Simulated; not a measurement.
**Optical response of TiS2**

Aim: the dielectric function of TiS2, and the optical constants that follow from it. The cell comes from an older database entry, whose edges can differ from later determinations, mostly by under a per cent.

Method: DFT, PBE, plane-wave PAW, default files, scalar-relativistic, independent-particle optical response without local fields.

The database entry behind the starting cell is an old determination (1949), so it need not match the best structure at ambient conditions.

## (1) The structure

The structure is trigonal, space group P-3m1 (No. 164). Conventional cell: a = 3.412 Å, b = 3.412 Å, c = 5.695 Å, α = 90.00°, β = 90.00°, γ = 120.00°. Ti has 6 S at 2.43 Å nearest. S has 3 Ti at 2.43 Å nearest. Farther neighbours and most contacts between anions are not listed.

Structure file:

```cif
data_structure
_symmetry_space_group_name_H-M 'P-3m1'
_symmetry_Int_Tables_number 164
_cell_length_a 3.4120
_cell_length_b 3.4120
_cell_length_c 5.6950
_cell_angle_alpha 90.000
_cell_angle_beta 90.000
_cell_angle_gamma 120.000
_cell_volume 57.42
loop_
_atom_site_label
_atom_site_type_symbol
_atom_site_symmetry_multiplicity
_atom_site_Wyckoff_symbol
_atom_site_fract_x
_atom_site_fract_y
_atom_site_fract_z
_atom_site_occupancy
Ti1 Ti 1 a 0.00000 0.00000 0.00000 1
S1 S 2 d 0.66667 0.33333 0.75000 1
```

## (2) Ground state and bands

The self-consistent density comes first; it also tells whether there is a gap, which decides the occupations and the need for a Drude term.

This step: DFT, PBE, plane-wave PAW, default files, scalar-relativistic, ground state.

The input, input.yaml:

```yaml
crystal:
  lattice:
    - [3.412, 0.0, 0.0]
    - [-1.706, 2.9548786777, 0.0]
    - [0.0, 0.0, 5.695]
  atoms:
    - { symbol: Ti, position: [0.0, 0.0, 0.0] }
    - { symbol: S, position: [0.6666666667, 0.3333333333, 0.75] }
    - { symbol: S, position: [0.3333333333, 0.6666666667, 0.25] }
kpoints:
  mp_grid: { grid: [8, 8, 4] }
  band_path:
    path:
      - [[0.0, 0.0, 0.0], [0.5, 0.0, 0.0], [0.33333333, 0.33333333, 0.0], [0.0, 0.0, 0.0], [0.0, 0.0, 0.5], [0.5, 0.0, 0.5], [0.33333333, 0.33333333, 0.5], [0.0, 0.0, 0.5]]
      - [[0.5, 0.0, 0.5], [0.5, 0.0, 0.0]]
      - [[0.33333333, 0.33333333, 0.0], [0.33333333, 0.33333333, 0.5]]
    npoints: 6
scf:
  occupations: { method: fermi_dirac, width: 0.05 }
  n_extra_bands: 7
hamiltonian:
  xc: pbe
  pseudopotentials: { kind: paw }
output:
  forces: true
  stress: true
  populations: true
  write_bands: true
  write_density: true
  write_potential: true
  elf: true
  volumetric_format: npy
```

On the command line:

```sh
$ dft run input.yaml --threads 4 --pin off --max-ram 8192MiB --backend cpu --events-out ev --progress --plain --runs-dir out
```

Numbers of over 12 decimals in the logs are rounded to 6 here.

The program printed:

```text
scf.n_extra_bands = 7 over 12 filled bands (N_el = 24.0): the run solves 19 bands
Engine: dft, x86_64-unknown-linux-gnu
Pseudopotentials: kind: paw
Pseudopotential: Ti, paw, valence charge 12, recommended cutoff 420 eV (normal), Ti.paw
Pseudopotential: S, paw, valence charge 6, recommended cutoff 420 eV (normal), S.paw
Functional definition: PBE
  parameter kappa = 0.804
  parameter beta = 0.066725
  exchange = pbe_x(kappa = kappa, mu = beta*pi^2/3)
  correlation = pbe_c(beta = beta)
Crystal: 3 atoms, lattice volume = 57.417 Å³
Basis set: ecut = 420 eV, 1123 PW (Γ), exchange–correlation on 48×48×80 points (8 copies of the dense FFT grid, shifted against one another)
Bands: 19, of which v1, the nominal top of the filled ones, is band 12 counted from 1 (11 counted from 0)
Symmetry: 12 space group operations
Space group: P-3m1 (ITA 164), of the structure as read, at distance tolerance 3.9e-5 Å
k-points: 35 of 256
Non-local potential: Ti, projectors of the file, l = 0: 3, l = 1: 2, l = 2: 3, l = 3: 1
Non-local potential: S, projectors of the file, l = 0: 2, l = 1: 2, l = 2: 2
PAW form: soft (Blöchl's): semilocal exchange-correlation on the pseudo side does not see the compensation charge
PAW one-centre angular grid: Ti, 590 points (default); XC on 64 Gauss nodes
PAW one-centre angular grid: S, 110 points (default); XC on 64 Gauss nodes
Initial density: superposition of atomic densities (neutral atoms: chi_scale 0, normalization atom), corrected by the library's trained network
Initial wavefunctions: pseudopotential atomic-orbital guess
Functional: x = pbe(κ = 0.804, μ = 0.219515), c = pbe(β = 0.066725)
SCF iter   1: F=—  HF=-4307.663327 eV  |F-HF|=—  |Δ(HF+E_count)|=         —  Δρ=3.61e-3  dr2=1.34e-2  ethr=1.77e-3  ⟨swp⟩=5.2  Hψ=3523  notcnv=0
preconditioner: auto → Kerker (q_TF=auto, 2.359 Å⁻¹)  [metal: Δε(μ)=0.077 eV  Ē_g=8.929 eV  σ=0.050 eV  W_gap=0.37  n_scr=10 (ndim 8)  ℏωp=19.6 eV  f_vac=0.009  D(μ)=0.59/eV (n_scr^D=2)]
SCF iter   2: F=—  HF=-4307.662089 eV  |F-HF|=—  |Δ(HF+E_count)|=   1.24e-3  Δρ=1.97e-3  dr2=4.20e-3  ethr=5.59e-5  ⟨swp⟩=1.0  Hψ=945  notcnv=0  defer=5
SCF iter   3: F=—  HF=-4307.661905 eV  |F-HF|=—  |Δ(HF+E_count)|=   1.84e-4  Δρ=2.18e-4  dr2=1.00e-4  ethr=1.75e-5  ⟨swp⟩=1.0  Hψ=612  notcnv=0  defer=5
SCF iter   4: F=—  HF=-4307.661927 eV  |F-HF|=—  |Δ(HF+E_count)|=   2.16e-5  Δρ=6.37e-5  dr2=4.82e-6  ethr=4.17e-7  ⟨swp⟩=2.3  Hψ=820  notcnv=0  defer=5
SCF iter   5: F=—  HF=-4307.661927 eV  |F-HF|=—  |Δ(HF+E_count)|=   5.45e-7  Δρ=2.35e-5  dr2=8.53e-7  ethr=2.01e-8  ⟨swp⟩=2.5  Hψ=851  notcnv=0  defer=5
SCF iter   6: F=-4307.661928 eV  HF=-4307.661928 eV  |F-HF|=1.77e-8  |Δ(HF+E_count)|=   1.96e-7  Δρ=7.60e-6  dr2=4.93e-8  ethr=4.17e-10  ⟨swp⟩=10.3  Hψ=4319  notcnv=0
SCF 1 converged in 6 iterations: F = -4307.661928 eV  dr2 = 4.93e-8
  greatest PAW one-centre occupation: 0.999 electrons in one spin orbital (limit 2), on the Ti atom at site 0 (counted from 0), in its partial waves of l = 0
NSCF: frozen V_eff on 57 k-points
SCF converged after 6 iterations
Free energy (F): -4307.661928 eV
Harris-Foulkes:  -4307.661928 eV  (|F-HF|=1.77e-8)
Internal energy: -4307.655968 eV  (E = F + TS)
E sigma→0 (E₀):  -4307.658948 eV
Entropy (-TS):   -0.005960 eV (-1.987 meV/atom)
Fermi energy:    7.810357 eV
--- Per-component energies (eV) ---
  E_band       = -214.788735
  E_kinetic    = 485.015243
  E_local      = -1567.962266  (includes V_loc(G=0)·N_el)
  E_nonlocal   = 62.735111
  E_hartree    = 640.810678
  E_xc         = -292.376935
  E_vxc        = -297.716788  (∫ρ·V_xc dr)
  E_paw        = -2246.776466  (= ΣΔE_a)
  E_vpaw       = -178.484207  (= ΣTr[D̂ρ^β])
  E_aug_tail   = 0.000133  (compensation charges beyond the density's cutoff)
  E_ewald      = -1389.101467
  E_smearing   = -0.005960  (= −TS)
  E_closure    = -0.000000  (closes the sum)
  Σ components = -4307.661928   (vs F -4307.661928, Δ=0.00e0)
--- Forces (eV/Å), atoms counted from 1 ---
  atom   1  Ti    -0.00000000     0.00000000     0.00000000
  atom   2  S      0.00000000    -0.00000000     0.13252984
  atom   3  S     -0.00000000     0.00000000    -0.13252984
  max |Σ_I F_I| component: 1.85e-17 eV/Å
--- Stress (GPa, compression-positive) ---
        0.066825       0.000000       0.000000
        0.000000       0.066825      -0.000000
        0.000000      -0.000000       1.077568
  P = ⅓ Tr σ = 0.4037 GPa (4.037 kbar)
--- Band table (eV; the first three rows and the last of 35) ---
  k-point 0: bands = [... 8 lower, 5.0298, 7.7741, 7.8693, 7.8693, 8.2927, 8.2927, 8.7082, 11.2385, ... 3 higher]
  k-point 1: bands = [... 8 lower, 5.0518, 6.6216, 7.7789, 7.7789, 8.2845, 8.2845, 9.1312, 11.3871, ... 3 higher]
  k-point 2: bands = [... 8 lower, 5.0745, 5.3624, 7.6933, 7.6933, 8.2749, 8.2749, 9.2954, 11.5369, ... 3 higher]
  k-point 34: bands = [... 8 lower, 4.3591, 4.7961, 5.5312, 5.8084, 8.7707, 9.3424, 9.3522, 11.1020, ... 3 higher]
--- Löwdin populations: 3 sites ---
  site symbol       q [e]
     0     Ti     11.2189
     1      S      6.3141
     2      S      6.3141
  spilling = 0.006369 (of n_electrons = 24.000000)
```

Run time: 0.72 s. Hardware: 4 threads of Intel Xeon 6975P-C (Granite Rapids), shared host; peak memory 0.5 GiB.

This step gave:

```
free energy         : -4307.6619 eV
Fermi energy        : 7.810 eV
electrons           : 24
symmetry operations : 12
pressure            : 0.4037 GPa
volume              : 57.42 Å³
gap on the path     : 0 eV
```

There are states at the Fermi level within the smearing, so the occupations stay smeared and the carriers get a Drude term. The cell is left with a pressure of 0.4 GPa and forces up to 0.13 eV/Å, as it stands unrelaxed at this level.

The electronic bands at the labelled points (eV, zero at the Fermi level; # counts the bands kept):

| point | #5 | #6 | #7 | #8 | #9 | #10 | #11 | #12 |
| --- | --- | --- | --- | --- | --- | --- | --- | --- |
| Γ | -2.78 | -0.04 | 0.06 | 0.06 | 0.48 | 0.48 | 0.90 | 3.43 |
| halfway | -2.91 | -2.61 | -1.24 | -0.80 | 0.44 | 1.43 | 1.59 | 3.35 |
| M | -2.91 | -2.65 | -2.64 | -1.59 | 0.21 | 1.51 | 1.91 | 3.66 |
| halfway | -2.97 | -2.87 | -2.61 | -2.27 | 0.90 | 1.57 | 1.82 | 3.13 |
| K | -4.10 | -2.64 | -2.64 | -2.35 | 1.14 | 1.77 | 1.77 | 2.94 |
| halfway | -3.29 | -2.62 | -2.01 | -0.92 | 0.70 | 1.52 | 1.73 | 2.82 |
| Γ | -2.78 | -0.04 | 0.06 | 0.06 | 0.48 | 0.48 | 0.90 | 3.43 |
| halfway | -2.76 | -1.19 | -0.03 | -0.03 | 0.47 | 0.47 | 1.32 | 3.58 |
| A | -2.74 | -2.45 | -0.12 | -0.12 | 0.46 | 0.46 | 1.49 | 3.73 |
| halfway | -2.63 | -2.63 | -1.35 | -1.21 | 0.42 | 1.51 | 1.94 | 2.88 |
| L | -2.82 | -2.81 | -1.26 | -1.26 | -0.06 | 1.50 | 1.88 | 3.33 |
| halfway | -2.95 | -2.94 | -2.17 | -1.66 | 0.59 | 1.57 | 1.71 | 3.13 |
| H | -3.83 | -3.03 | -2.21 | -2.21 | 1.16 | 1.46 | 1.46 | 3.62 |
| halfway | -2.74 | -2.36 | -2.07 | -1.33 | 0.89 | 1.20 | 1.97 | 2.98 |
| A | -2.74 | -2.45 | -0.12 | -0.12 | 0.46 | 0.46 | 1.49 | 3.73 |
| jump to L | -2.82 | -2.81 | -1.26 | -1.26 | -0.06 | 1.50 | 1.88 | 3.33 |
| halfway | -2.90 | -2.74 | -1.89 | -1.42 | 0.12 | 1.51 | 1.90 | 3.56 |
| M | -2.91 | -2.65 | -2.64 | -1.59 | 0.21 | 1.51 | 1.91 | 3.66 |
| jump to K | -4.10 | -2.64 | -2.64 | -2.35 | 1.14 | 1.77 | 1.77 | 2.94 |
| halfway | -4.11 | -2.64 | -2.41 | -2.41 | 1.15 | 1.59 | 1.59 | 3.27 |
| H | -3.83 | -3.03 | -2.21 | -2.21 | 1.16 | 1.46 | 1.46 | 3.62 |

Valence density in the ac plane at fractional y = 0.000, with atoms of Ti within 0.2 Å of it. It is the smooth field of the valence electrons, not physical close to the nuclei.

Ten steps, logarithmic in the rise over the least value, from '_' (0.01 × 1e0 e/Å³) to '@' (9.91 × 1e0 e/Å³), each cell a mean:
```
@@@@%%++--::::::::::--**%%@@
%%%%**==::::::::::::--++##%%
**++==--::::::--::::::--++**
----::::::----------::::::--
....::::::----------::::::..
......::::----------::::....
__......::--------::::......
____....::::::::::::....____
________....::::::....______
__________..........________
____________________________
____________________________
__________..........________
________......::......______
______....::::::::::....____
__......::::------::::....__
......::::----------::::....
....::::::----------::::....
::::::::::----------::::::::
++++==--::::------::::--==++
%%##**==::::::::::::--==**%%
@@@@%%++::::::::::::--**%%@@
@@@@%%++--::::..::::--**%%@@
```
Atoms in or near the plane, at fractional coordinates: Ti at (0.00, 0.00).

ELF in the ac plane at fractional y = 0.000, with atoms of Ti within 0.2 Å of it. It is the smooth field of the valence electrons, not physical close to the nuclei.

Ten even steps from '_' (0.01) to '@' (0.80), each cell a mean:
```
::++##==....----::....++##==
**##**--..--++**++--..==####
++++--::--**%%%%##**--::--++
......--**%%@@@@@@%%++::....
____::++%%@@@@@@@@@@##==..__
__..::**%%@@@@@@@@@@%%++::..
__..::++%%@@@@@@@@@@##==::..
____..==**%%@@@@@@%%**--..__
______::==**######**==::____
______..::--------::..______
____________......__________
____________________________
________..::----::::..______
______::==++**##**++--..____
____..--**%%%%@@%%##++--..__
__..::++##@@@@@@@@@@##==::..
__..::**%%@@@@@@@@@@%%++::..
____::++%%@@@@@@@@@@##==..__
____..--##@@@@@@@@%%**::..__
====::::==##%%%%%%**--::--==
####**::::==****++--..--**##
--++##==..::--==--....++##++
__--##++....::::::....****::
```
Atoms in or near the plane, at fractional coordinates: Ti at (0.00, 0.00).

## (3) Spectrum

With the density converged, the vertical transitions are summed over the zone.

This step: DFT, PBE, plane-wave PAW, default files, scalar-relativistic, independent-particle optical response without local fields.

input.yaml, the sections that differ from step 2:

```yaml
kpoints:
  mp_grid: { grid: [10, 10, 5] }
scf:
  occupations: { method: fermi_dirac, width: 0.05 }
output:
  optics:
    e_range: [0, 20]
    de: 0.05
    sigma: 0.15
    drude_damping: 0.05
    nscf_kmesh: { grid: [12, 12, 6] }
    bands: { spectra_wanted_up_to: 20 }
# crystal, hamiltonian: as in step 2
```

The program printed:

```text
[...]
Crystal: 3 atoms, lattice volume = 57.417 Å³
Basis set: ecut = 420 eV, 1123 PW (Γ)
Bands: 16, of which v1, the nominal top of the filled ones, is band 12 counted from 1 (11 counted from 0)
Symmetry: 12 space group operations
[...]
k-points: 58 of 500
[...]
SCF iter   1: F=—  HF=-4307.667457 eV  |F-HF|=—  |Δ(HF+E_count)|=         —  Δρ=3.49e-3  dr2=1.22e-2  ethr=1.77e-3  ⟨swp⟩=5.0  Hψ=5024  notcnv=0
[...]
SCF iter  10: F=-4307.666167 eV  HF=-4307.666167 eV  |F-HF|=1.82e-12  |Δ(HF+E_count)|=  1.73e-11  Δρ=4.51e-8  dr2=1.63e-12  ethr=1.00e-12  ⟨swp⟩=2.1  Hψ=1869  notcnv=0
SCF 1 converged in 10 iterations: F = -4307.666167 eV  dr2 = 1.63e-12
[...]
NSCF: frozen V_eff on 100 k-points
output.optics: what the bands over the 45 summed would add to eps1, eps2 and the energy-loss function is held between a lower and an upper bound (8 Lanczos steps). eps1, eps2 and their loss function (loss_summed_bands) are given on every row as the summed bands alone make them. Along an axis, on a row where the two bounds hold the loss function to about 1 % of the greater of itself and 0.5 % of |1/eps|, its cell (loss_completed) is given, with the completed eps1 and eps2 that it is formed of (a cell that is left empty reads nan in the table and null in the record). The two bounds hold it so along every axis on all 400 rows up to 20.000 eV. [rest of the remark cut]
SCF converged after 10 iterations
Free energy (F): -4307.666167 eV
[...]
Internal energy: -4307.661562 eV  (E = F + TS)
E sigma→0 (E₀):  -4307.663864 eV
Entropy (-TS):   -0.004605 eV (-1.535 meV/atom)
Fermi energy:    7.800698 eV
[...]
--- Band table (eV; the first three rows and the last of 58) ---
  k-point 0: bands = [... 8 lower, 5.0300, 7.7732, 7.8691, 7.8691, 8.2936, 8.2936, 8.7094, 11.2388]
  k-point 1: bands = [... 8 lower, 5.0451, 6.9426, 7.8061, 7.8061, 8.2881, 8.2881, 9.0519, 11.3414]
  k-point 2: bands = [... 8 lower, 5.0703, 5.6774, 7.7091, 7.7091, 8.2776, 8.2776, 9.2723, 11.5084]
  k-point 57: bands = [... 8 lower, 4.1608, 4.8767, 5.5650, 5.6379, 8.9115, 9.2174, 9.4075, 11.1076]
```

Wall time 68 s (4 threads); peak memory 1.3 GiB.

This step gave:

* main peak of the optical conductivity above 1 eV, first axis: 9.931 eV
* Drude plasma energy, first axis: 1.197 eV
* bands summed: 45
* spectra valid up to: 29.31 eV
* program's estimate of the k-sum error in Im epsilon: 0.03 %
* electrons in the f-sum: 17.60

The Im ε has structure finer than the step of the table below, so its rows give means over 1 eV, whole bins alone (the curve runs from 0.3 to 20 eV). Peaks (eV: height): E ∥ x or y 1.6: 30.0, 4.3: 12.0, 9.9: 5.64; E ∥ z 1.3: 12.2, 4.1: 12.7, 9.1: 6.68.

Im ε against photon energy; means over each step:

| photon energy (eV) | E ∥ x or y | E ∥ z |
| --- | --- | --- |
| 1 | 16.6 | 7.70 |
| 2 | 18.3 | 6.44 |
| 3 | 7.88 | 4.40 |
| 4 | 11.5 | 11.3 |
| 5 | 8.50 | 9.35 |
| 6 | 4.55 | 5.39 |
| 7 | 1.69 | 3.28 |
| 8 | 1.93 | 3.33 |
| 9 | 4.05 | 5.51 |
| 10 | 5.09 | 4.70 |
| 11 | 3.99 | 4.23 |
| 12 | 3.46 | 3.64 |
| 13 | 2.54 | 2.57 |
| 14 | 2.00 | 1.75 |
| 15 | 1.12 | 0.934 |
| 16 | 0.713 | 0.706 |
| 17 | 0.557 | 0.553 |
| 18 | 0.399 | 0.505 |
| 19 | 0.228 | 0.241 |

(Continued in part 2 of 2.)

[Logs are printed without paths, hosts, clocks, repeated set-up lines and the standing remarks that a program may print on its own settings, such as how far it seeks lower states.]

[Hosts, paths, dates, database ids (printed as entryN), source tags and the programs' standing remarks are cut or masked in the printed files.]
